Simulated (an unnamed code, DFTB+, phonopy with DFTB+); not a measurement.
# SnSb (F-43m): cheap methods against DFT phonons

Aim: how near do cheap force models come to DFT for the phonons of SnSb (F-43m)?

Program: the unnamed code. Level of theory: DFT PBEsol, scalar-relativistic, plane waves, PAW (first level). Results are calculated unless marked as measured.

## Step 1: Starting point

It takes space group F-43m (No. 216, cubic). The conventional cell has a = 6.918 Å, b = 6.918 Å, c = 6.918 Å, α = 90.00°, β = 90.00°, γ = 90.00°. Nearest to Sn lie 4 Sb at 3.00 Å. Sb has 4 Sn at 3.00 Å nearest. Farther neighbours are not listed.

## Step 2: A first look

A cheap run with smearing and empty bands tells whether the crystal has a gap, which sets the smearing width and the k meshes later on.

File input.yaml:

```yaml
crystal:
  lattice:
    - [-3.459226, 0.0, 3.459226]
    - [0.0, 3.459226, 3.459226]
    - [-3.459226, 3.459226, 0.0]
  atoms:
    - { symbol: Sn, position: [0.0, 0.0, 0.0] }
    - { symbol: Sb, position: [0.75, 0.75, 0.75] }
kpoints:
  mp_grid: { grid: [4, 4, 4] }
hamiltonian:
  xc: pbesol
scf:
  occupations: { method: gaussian, width: 0.1 }
output:
  forces: true
  stress: true
  eigenvalues: true
```

Launch:

```sh
$ dft run input.yaml --threads 2 --pin off --max-ram 5120MiB --backend cpu --events-out ev --progress --plain --runs-dir out
```

Numbers of over 12 decimals in the logs are rounded to 6 here.

The program printed:

```text
Engine: dft, x86_64-unknown-linux-gnu
Pseudopotentials: kind: paw
Pseudopotential: Sn, paw, valence charge 14, recommended cutoff 420 eV (normal), Sn.paw
Pseudopotential: Sb, paw, valence charge 15, recommended cutoff 420 eV (normal), Sb.paw
Functional definition: PBEsol
  exchange = pbesol_x
  correlation = pbesol_c
Crystal: 2 atoms, lattice volume = 82.788 Å³
Basis set: ecut = 420 eV, 1639 PW (Γ), exchange–correlation on 72×72×72 points (8 copies of the dense FFT grid, shifted against one another)
Bands: 19, of which v1, the nominal top of the filled ones, is band 15 counted from 1 (14 counted from 0)
Symmetry: 24 space group operations
Space group: F-43m (ITA 216), of the structure as read, at distance tolerance 4.4e-5 Å
k-points: 8 of 64 (time reversal used)
Non-local potential: Sn, projectors of the file, l = 0: 2, l = 1: 2, l = 2: 2, l = 3: 2
[...]
E_ewald      = -2359.239673
  E_core_change = 0.616697  (= ΣΔE_core)
  E_smearing   = -0.027930  (= −TS)
  E_closure    = -0.000000  (closes the sum)
  Σ components = -12357.340889   (vs F -12357.340889, Δ=0.00e0)
--- Forces (eV/Å), atoms counted from 1 ---
  atom   1  Sn    -0.00000000    -0.00000000     0.00000000
  atom   2  Sb     0.00000000     0.00000000    -0.00000000
  max |Σ_I F_I| component: 2.08e-16 eV/Å
--- Stress (GPa, compression-positive) ---
       -2.288809       0.000000       0.000000
       -0.000000      -2.288809       0.000000
        0.000000       0.000000      -2.288809
  P = ⅓ Tr σ = -2.2888 GPa (-22.888 kbar)
--- Band table (eV; the first three rows and the last of 8) ---
  k-point 0: bands = [... 11 lower, 2.2724, 4.7803, 4.7803, 4.7803, 7.2007, 7.2007, 7.2007, 10.0577]
  k-point 1: bands = [... 11 lower, 0.5297, 4.3009, 4.3009, 4.7714, 7.8762, 7.8762, 8.5387, 11.4173]
  k-point 2: bands = [... 11 lower, -0.9188, 3.9731, 3.9731, 4.4654, 8.1713, 8.1713, 10.7463, 11.8497]
  k-point 7: bands = [... 11 lower, -1.5579, 2.6491, 2.7147, 7.3217, 7.8977, 8.7646, 9.2757, 12.4510]
[key lines of the parts left out:]
SCF converged after 7 iterations
Free energy (F): -12357.340889 eV
Fermi energy:    6.021064 eV
```

It took 0.4 s on 2 threads of AMD EPYC 9R45, shared host; peak memory 0.4 GiB.

Numbers from this step:

| Property | Result |
| --- | --- |
| pressure | -2.289 GPa |
| volume per atom | 41.39 Å³ |
| gap on the k-mesh | 0 eV |

No gap opens on this mesh, so smearing is kept; the start stands at -2.3 GPa.

## Step 3: Relaxation

Harmonic phonons need atoms free of forces, and the cell at zero pressure is wanted, so the reference level first brings cell and atoms to rest.

input.yaml, the sections that differ from step 2:

```yaml
kpoints:
  mp_grid: { grid: [10, 10, 10] }
output:
  forces: true
  stress: true
  eigenvalues: true
  write_density: true
  write_potential: true
  elf: true
  volumetric_format: npy
relax:
  adjacent_minimum: "off"
  f_tol: 0.005
  max_steps: 80
  cell: { stress_tol: 0.05 }
# crystal, hamiltonian, scf: as in step 2
```

The program printed:

```text
[...]
Crystal: 2 atoms, lattice volume = 82.788 Å³
Basis set: ecut = 420 eV, 1639 PW (Γ), exchange–correlation on 72×72×72 points (8 copies of the dense FFT grid, shifted against one another)
Bands: 19, of which v1, the nominal top of the filled ones, is band 15 counted from 1 (14 counted from 0)
Symmetry: 24 space group operations
[...]
k-points: 47 of 1000 (time reversal used)
[...]
SCF iter   1: F=—  HF=-12357.335493 eV  |F-HF|=—  |Δ(HF+E_count)|=         —  Δρ=1.76e-3  dr2=2.10e-3  ethr=1.77e-3  ⟨swp⟩=6.4  Hψ=4723  notcnv=0
[...]
SCF iter   6: F=-12357.332772 eV  HF=-12357.332772 eV  |F-HF|=1.64e-10  |Δ(HF+E_count)|=   2.54e-7  Δρ=5.58e-6  dr2=3.01e-8  ethr=3.45e-10  ⟨swp⟩=10.7  Hψ=6757  notcnv=0
SCF 1 converged in 6 iterations: F = -12357.332772 eV  dr2 = 3.01e-8
[...]
relax step   1: F+E_penalty+E_count = -12357.33277157 eV  Δ(F+E_penalty+E_count) = +0.000e0 eV  max|allowed force component| = 2.220e-16 eV/Å  Δτ_max = 0.0000 Å  P = -1.735 GPa  Ω = 82.788 Å³  (6 SCF iters, dr2 threshold 1.00e-7 eV, accepted)
[...]
relax step   2: F+E_penalty+E_count = -12357.36052145 eV  Δ(F+E_penalty+E_count) = -2.775e-2 eV  max|allowed force component| = 2.313e-16 eV/Å  Δτ_max = 0.0000 Å  P = +0.202 GPa  Ω = 77.462 Å³  energy of the carried Pulay correction = +7.337e-4 eV  (6 SCF iters, dr2 threshold 2.00e-7 eV, accepted)
[...]
relax step   4: F+E_penalty+E_count = -12357.36006511 eV  Δ(F+E_penalty+E_count) = +6.862e-4 eV  max|allowed force component| = 2.035e-16 eV/Å  Δτ_max = 0.0000 Å  P = -0.013 GPa  Ω = 77.984 Å³  stress off target by 1.31e-2 GPa  SCF on the basis re-selected at this cell (its energy is not comparable with the rows above)  (7 SCF iters)
basis re-selected at this cell: Δ(F+E_penalty+E_count) = +6.862e-4 eV, ΔP = +0.001 GPa vs the last step (what re-selecting the basis moved, of the pressure what is left beyond the Pulay correction that the steps carried, after the strain that the cell walked since its last selection, with what the two solves' SCF thresholds leave and, on support functions, any second-order correction that the steps lacked; it is no m [...]
SCF converged after 7 iterations
Free energy (F): -12357.360065 eV
[...]
Internal energy: -12357.347319 eV  (E = F + TS)
E sigma→0 (E₀):  -12357.353692 eV
Entropy (-TS):   -0.012746 eV (-6.373 meV/atom)
Fermi energy:    6.722068 eV
[...]
--- Stress (GPa, compression-positive) ---
       -0.013107       0.000000       0.000000
       -0.000000      -0.013107      -0.000000
        0.000000      -0.000000      -0.013107
  P = ⅓ Tr σ = -0.0131 GPa (-0.131 kbar)
--- Band table (eV; the first three rows and the last of 47) ---
  k-point 0: bands = [... 11 lower, 3.2638, 5.4035, 5.4035, 5.4035, 7.8649, 7.8649, 7.8649, 10.7513]
  k-point 1: bands = [... 11 lower, 2.7447, 5.2797, 5.2797, 5.5627, 8.0412, 8.0412, 8.0618, 11.1797]
  k-point 2: bands = [... 11 lower, 1.7384, 5.0162, 5.0162, 5.5628, 8.4114, 8.4114, 8.8135, 11.9722]
  k-point 46: bands = [... 11 lower, -1.0620, 3.1210, 3.1831, 7.9134, 8.2636, 9.9324, 10.2529, 13.4147]
--- Relaxed structure (3 steps of the walk, 3 accepted, 1 SCFs on fresh bases) ---
  F+E_penalty+E_count = -12357.36006511 eV   max|allowed force component| = 2.035e-16 eV/Å   (the final SCF, on the basis selected at the relaxed cell)
  cell:  # Å, volume = 77.9842 Å³
    - [-3.390982, 0, 3.390982]
    - [0, 3.390982, 3.390982]
    - [-3.390982, 3.390982, 0]
  atoms:
    - { symbol: Sn, position: [0, 0, 0] }
    - { symbol: Sb, position: [0.750000, 0.750000, 0.750000] }
```

Run time: 5.9 s. Hardware: 2 threads; peak memory 0.51 GiB.

Step by step:

```tsv
step	energy less that of the first step (eV)	largest force component (eV/Å)	pressure (GPa)	volume (Å³)
1	0.0000	0.0000	-1.73	82.79
2	-0.0277	0.0000	0.20	77.46
3	-0.0280	0.0000	-0.01	77.98
4*	-0.0273	0.0000	-0.01	77.98
```

Relaxation steps marked * repeat the geometry before them on a plane-wave basis chosen anew for their cell, so energy and pressure can jump there.

The run keeps the 24 symmetry operations that it works with, so distortions that break them were not tested.

```tsv
conventional cell, symmetrised	before	after	change
a (Å)	6.918	6.782	-2.0 %
b (Å)	6.918	6.782	-2.0 %
c (Å)	6.918	6.782	-2.0 %
volume (Å³/atom)	41.39	38.99	-5.8 %
```

Final coordinates:

```xyz
2
Lattice="-3.3910 0.0000 3.3910 0.0000 3.3910 3.3910 -3.3910 3.3910 0.0000" Properties=species:S:1:pos:R:3 pbc="T T T"
Sn    0.0000    0.0000    0.0000
Sb   -5.0865    5.0865    5.0865
```

Worked out from the results:

```
pressure        : -0.01311 GPa
volume per atom : 38.99 Å³
```

## Step 4: Tight relaxation

Linear response wants forces and stress near zero, so the relaxation is tightened. Mesh or smearing change with it, which can move the cell a little.

File input.yaml:

```yaml
crystal:
  lattice:
    - [-3.3909823327, 0.0, 3.3909823327]
    - [0.0, 3.3909823327, 3.3909823327]
    - [-3.3909823327, 3.3909823327, 0.0]
  atoms:
    - { symbol: Sn, position: [0.0, 0.0, 0.0] }
    - { symbol: Sb, position: [0.75, 0.75, 0.75] }
kpoints:
  mp_grid: { grid: [12, 12, 12] }
hamiltonian:
  xc: pbesol
scf:
  occupations: { method: methfessel_paxton, width: 0.15 }
output:
  forces: true
  stress: true
  eigenvalues: true
relax:
  adjacent_minimum: "off"
  f_tol: 0.001
  max_steps: 60
  cell: { stress_tol: 0.01 }
```

The program printed:

```text
[...]
Crystal: 2 atoms, lattice volume = 77.984 Å³
Basis set: ecut = 420 eV, 1471 PW (Γ), exchange–correlation on 72×72×72 points (8 copies of the dense FFT grid, shifted against one another)
Bands: 19, of which v1, the nominal top of the filled ones, is band 15 counted from 1 (14 counted from 0)
Symmetry: 24 space group operations
[...]
k-points: 72 of 1728 (time reversal used)
[...]
SCF iter   1: F=—  HF=-12357.359812 eV  |F-HF|=—  |Δ(HF+E_count)|=         —  Δρ=1.85e-3  dr2=3.42e-3  ethr=1.77e-3  ⟨swp⟩=5.8  Hψ=6954  notcnv=0
[...]
SCF iter   6: F=-12357.356396 eV  HF=-12357.356396 eV  |F-HF|=4.60e-8  |Δ(HF+E_count)|=   3.76e-7  S|Δr|=    0.00e0  Δρ=1.35e-5  dr2=9.37e-8  ethr=3.45e-10  ⟨swp⟩=4.5  Hψ=7119  notcnv=0
SCF 1 converged in 6 iterations: F = -12357.356396 eV  dr2 = 9.37e-8
[...]
relax step   1: F+E_penalty+E_count = -12357.35639620 eV  Δ(F+E_penalty+E_count) = +0.000e0 eV  max|allowed force component| = 1.688e-16 eV/Å  Δτ_max = 0.0000 Å  P = -0.192 GPa  Ω = 77.984 Å³  (6 SCF iters, dr2 threshold 1.00e-7 eV, accepted)
[...]
relax step   2: F+E_penalty+E_count = -12357.35674700 eV  Δ(F+E_penalty+E_count) = -3.508e-4 eV  max|allowed force component| = 2.128e-16 eV/Å  Δτ_max = 0.0000 Å  P = +0.038 GPa  Ω = 77.430 Å³  energy of the carried Pulay correction = +8.244e-5 eV  (4 SCF iters, dr2 threshold 9.20e-8 eV, accepted)
[...]
relax step   4: F+E_penalty+E_count = -12357.35667732 eV  Δ(F+E_penalty+E_count) = +6.686e-5 eV  max|allowed force component| = 1.943e-16 eV/Å  Δτ_max = 0.0000 Å  P = -0.000 GPa  Ω = 77.521 Å³  stress off target by 8.34e-5 GPa  SCF on the basis re-selected at this cell (its energy is not comparable with the rows above)  (6 SCF iters)
[...]
SCF converged after 6 iterations
Stability not checked: this state was not tested for a lower state beside it, because cold or Methfessel-Paxton smearing, or corrected tetrahedra, fill the levels in a way that the test cannot read (fill_not_monotonic; see scf.lower_state_search)
Free energy (F): -12357.356677 eV
[...]
Internal energy: -12357.354876 eV  (E = F + TS)
E sigma→0 (E₀):  -12357.356227 eV
Entropy (-TS):   -0.001801 eV (-0.901 meV/atom)
Fermi energy:    6.850986 eV
[...]
--- Stress (GPa, compression-positive) ---
       -0.000083       0.000000       0.000000
        0.000000      -0.000083      -0.000000
        0.000000      -0.000000      -0.000083
  P = ⅓ Tr σ = -0.0001 GPa (-0.001 kbar)
--- Band table (eV; the first three rows and the last of 72) ---
  k-point 0: bands = [... 11 lower, 3.3525, 5.4577, 5.4577, 5.4577, 7.9255, 7.9255, 7.9255, 10.8127]
  k-point 1: bands = [... 11 lower, 2.9658, 5.3683, 5.3683, 5.5929, 8.0525, 8.0525, 8.0568, 11.1213]
  k-point 2: bands = [... 11 lower, 2.1569, 5.1607, 5.1607, 5.6606, 8.3476, 8.3476, 8.5691, 11.8068]
  k-point 71: bands = [... 11 lower, -1.0191, 3.1228, 3.1903, 8.2357, 8.7775, 9.4987, 10.0240, 13.5084]
--- Relaxed structure (3 steps of the walk, 3 accepted, 1 SCFs on fresh bases) ---
[...]
cell:  # Å, volume = 77.5215 Å³
    - [-3.384262, 0, 3.384262]
    - [0, 3.384262, 3.384262]
    - [-3.384262, 3.384262, 0]
  atoms:
    - { symbol: Sn, position: [0, 0, 0] }
    - { symbol: Sb, position: [0.75, 0.75, 0.75] }
```

Wall time 8 s (2 threads); peak memory 0.53 GiB.

The steps of the relaxation:

```tsv
step	energy less that of the first step (eV)	largest force component (eV/Å)	pressure (GPa)	volume (Å³)
1	0.0000	0.0000	-0.19	77.98
2	-0.0004	0.0000	0.04	77.43
3	-0.0003	0.0000	0.00	77.52
4*	-0.0003	0.0000	0.00	77.52
```

Relaxation steps marked * repeat the geometry before them on a plane-wave basis chosen anew for their cell, so energy and pressure can jump there.

Forces are held to the 24 operations that the run works with; a distortion that breaks them can't arise in this run.

```tsv
conventional cell, symmetrised	before	after	change
a (Å)	6.782	6.769	-0.2 %
b (Å)	6.782	6.769	-0.2 %
c (Å)	6.782	6.769	-0.2 %
volume (Å³/atom)	38.99	38.76	-0.6 %
```

Final coordinates:

```
Sn Sb
1.0
    -3.38426    0.00000    3.38426
     0.00000    3.38426    3.38426
    -3.38426    3.38426    0.00000
Sn Sb
1 1
Direct
  0.00000 0.00000 0.00000
  0.75000 0.75000 0.75000
```

Numbers from this step:

```yaml
pressure: -8.34e-5 GPa
volume_per_atom: 38.76 Å³
```

The pressure is down to 8.3e-5 GPa, small enough for phonons.

## Step 5: Reference phonons by linear response

Linear response needs no supercell and no finite shift, so it serves as the reference.

File input.yaml:

```yaml
crystal:
  lattice:
    - [-3.3842622953, 0.0, 3.3842622953]
    - [0.0, 3.3842622953, 3.3842622953]
    - [-3.3842622953, 3.3842622953, 0.0]
  atoms:
    - { symbol: Sn, position: [0.0, 0.0, 0.0] }
    - { symbol: Sb, position: [0.75, 0.75, 0.75] }
kpoints:
  mp_grid: { grid: [12, 12, 12] }
hamiltonian:
  xc: pbesol
scf:
  occupations: { method: methfessel_paxton, width: 0.15 }
output:
  eigenvalues: true
phonons:
  method: dfpt
  qmesh: [3, 3, 3]
  temperatures: { t_max: 1000, t_step: 50 }
  qpath:
    path:
      - [[0.0, 0.0, 0.0], [0.0, 0.5, 0.5], [0.0, 0.625, 0.375]]
      - [[-0.375, 0.375, 0.0], [0.0, 0.0, 0.0], [0.0, 0.5, 0.0], [-0.25, 0.5, 0.25], [0.0, 0.5, 0.5]]
    npoints: 12
```

The program printed:

```text
[...]
Crystal: 2 atoms, lattice volume = 77.521 Å³
Basis set: ecut = 420 eV, 1459 PW (Γ), exchange–correlation on 64×64×64 points (8 copies of the dense FFT grid, shifted against one another)
Bands: 19, of which v1, the nominal top of the filled ones, is band 15 counted from 1 (14 counted from 0)
Symmetry: 24 space group operations
k-points: 72 of 1728 (time reversal used)
[...]
SCF iter   1: F=—  HF=-12357.360158 eV  |F-HF|=—  |Δ(HF+E_count)|=         —  Δρ=1.86e-3  dr2=3.51e-3  ethr=1.77e-3  ⟨swp⟩=5.9  Hψ=6974  notcnv=0
[...]
SCF iter  10: F=-12357.356677 eV  HF=-12357.356677 eV  |F-HF|=3.64e-12  |Δ(HF+E_count)|=  1.82e-11  S|Δr|=    0.00e0  Δρ=2.18e-8  dr2=2.67e-13  ethr=1.00e-12  ⟨swp⟩=6.3  Hψ=6231  notcnv=0
SCF 1 converged in 10 iterations: F = -12357.356677 eV  dr2 = 2.67e-13
[...]
phonons: the bands overlap, so this run is a metal and interpolates without the dipole-dipole term. If the crystal is really an insulator or semiconductor, its LO-TO splitting is missing
NSCF: frozen V_eff on 72 k-points
WARN: eigensolver did not converge in 2 slots of this pass, the one above among them; of largest residual over every band (k=15): 1 band(s) unlocked (lowest unlocked band 18, counted from 0; max residual 4.55e-6 eV among the unlocked bands, 4.55e-6 eV over every band); of lowest unlocked band (k=15): band 18
[...]
DFPT response loops at q = (0, 0, 0) (fractional): preconditioner auto → Kerker (q_TF=auto, 2.316 Å⁻¹) (partly filled bands, converged f_vac=0.113); β = 1.00, the filter's whole step (`scf.mixing.beta` (0.50) is not read by the response loops under this deck's `scf.mixing.preconditioner`; to damp them name `kerker` or `kerker_dos`, under which they read `scf.mixing.beta`, and type it under 1.00, their step now; both keys bind the ground state too); Broyden in place of MSR1
[...]
SCF converged after 10 iterations
[...]
Free energy (F): -12357.356677 eV
[...]
Internal energy: -12357.354876 eV  (E = F + TS)
E sigma→0 (E₀):  -12357.356227 eV
Entropy (-TS):   -0.001801 eV (-0.901 meV/atom)
Fermi energy:    6.850986 eV
[...]
--- Band table (eV; the first three rows and the last of 72) ---
  k-point 0: bands = [... 11 lower, 3.3525, 5.4577, 5.4577, 5.4577, 7.9255, 7.9255, 7.9255, 10.8127]
  k-point 1: bands = [... 11 lower, 2.9658, 5.3683, 5.3683, 5.5929, 8.0525, 8.0525, 8.0568, 11.1213]
  k-point 2: bands = [... 11 lower, 2.1569, 5.1607, 5.1607, 5.6606, 8.3476, 8.3476, 8.5691, 11.8068]
  k-point 71: bands = [... 11 lower, -1.0191, 3.1228, 3.1903, 8.2357, 8.7775, 9.4987, 10.0240, 13.5084]
--- Phonons (Γ-DFPT): 2 representative perturbations + reference (Σ response iterations 6) ---
  ASR residual: 6.165e-5 → 0.000e0 eV/Å²; symmetrization residual: 4.063e-5 eV/Å²
  ASR residual per site (eV/Å²): 6.17e-5 3.05e-5
  Γ frequencies (cm⁻¹): 0.00 0.00 0.00 136.16 136.16 136.16
--- Phonons (arbitrary-q DFPT): 4 irreducible q on the 3×3×3 mesh ---
  q = [0.0000, 0.0000, 0.0000] (star 1, of the zone-centre solve; hermiticity 1.98e-5, symmetrization 1.49e-11): -0.00 0.00 0.00 136.16 136.16 136.16
  q = [0.0000, 0.0000, 0.3333] (star 8, 2 solved perturbations on 936 of 1728 k-point pairs; hermiticity 4.45e-6, symmetrization 3.24e-9): -14.44 -14.44 34.22 115.54 140.72 140.72
  q = [0.0000, 0.3333, 0.3333] (star 6, 4 solved perturbations in 1608 linear systems a pass and spin channel, the states on 510 of 1728 k-point pairs; hermiticity 1.15e-5, symmetrization 4.23e-8): -13.36 -13.36 51.78 108.90 137.37 137.37
[...]
sum rule: each row above includes the acoustic sum rule's correction from the zone centre's row sums; it moved no ω² by more than (0.38 cm⁻¹)²
  mesh force constants: q→R imaginary residual 1.86e-16; ASR residual 6.165e-5 → 0.000e0 eV/Å²; symmetrization residual 1.554e-15 eV/Å²
  interpolated dispersion: 74 rows × 6 modes
  density of states and harmonic sums: on the 18×18×18 q-mesh, interpolated from the force constants of a 3×3×3 supercell (no non-analytic term)
  largest difference from the sums on the solved wave vectors: F 2.52e-1 eV, S 3.17e-4 and C_V 6.54e-5 eV/K
  zero-point energy: 0.026645 eV/cell   skipped modes (ω ≤ 0): 255, of them read as no rigid motion or as one in doubt: 252 (1.277e0 modes/cell left out, lowest -31.63 cm⁻¹)   left out of the sums: 2.13e-1 of the cell's modes: C_V's classical limit lies that fraction below 3 k_B per atom; for a crystal, a wire or a layer, F and S can be off by more, and a phonons.interpolated_qmesh denser along its periods is the remedy for the sampling
```

It took 2.3 min on 2 threads; peak memory 3.2 GiB; 4.6 min of CPU time.

Worked out from the results:

| Quantity | Value |
| --- | --- |
| sum-rule residual before enforcement | 6.17e-5 eV/Å² |
| lowest frequency on the path | -31.63 cm⁻¹ |
| share of modes beyond 3i cm⁻¹ on the dense interpolated mesh | 0.2116 |
| highest optical zone-centre mode (no LO-TO term) | 136.2 cm⁻¹ |
| lowest optical zone-centre mode | 136.2 cm⁻¹ |
| lowest mode on the q mesh (acoustic ones at the zone centre apart) | -21.07 cm⁻¹ |

Frequencies (cm⁻¹) at each irreducible wavevector; negative means imaginary. Frequencies by wavevector:

```tsv
q (fractions)	star	mode 1	mode 2	mode 3	mode 4	mode 5	mode 6
0 0 0	1	0	0	0	136.2	136.2	136.2
0 0 0.3333	8	-14.44	-14.44	34.22	115.5	140.7	140.7
0 0.3333 0.3333	6	-13.36	-13.36	51.78	108.9	137.4	137.4
0 0.3333 -0.3333	12	-21.07	-6.89	53.57	106.2	109.8	132.7
```

No LO-TO term; unit eigenvectors of the mass-weighted matrix. Modes at Γ, with each element's share of the kinetic energy:

```tsv
mode	frequency (cm⁻¹)	symmetry	Sn %	Sb %
1	0.0	T2	49	51
2	0.0	T2	49	51
3	0.0	T2	49	51
4	136.2	T2	51	49
5	136.2	T2	51	49
6	136.2	T2	51	49
```

Displacements in mode 4 (136.2 cm⁻¹), the largest set to 1:
```
Sn1  0.00 -0.41  1.00
Sb2  0.00  0.40 -0.97
```

The lowest mode on the 3×3×3 mesh, acoustic ones at Γ apart, is imaginary, 21i cm⁻¹.

[end of part 1 of 3]

[Host names and launcher messages were left out of these logs when they were recorded.]

[Logs are printed without paths, hosts, clocks, repeated set-up lines and the standing remarks that a program may print on its own settings, such as how far it seeks lower states.]

[Hosts, paths, dates, database ids (printed as entryN), source tags and the programs' standing remarks are cut or masked in the printed files.]
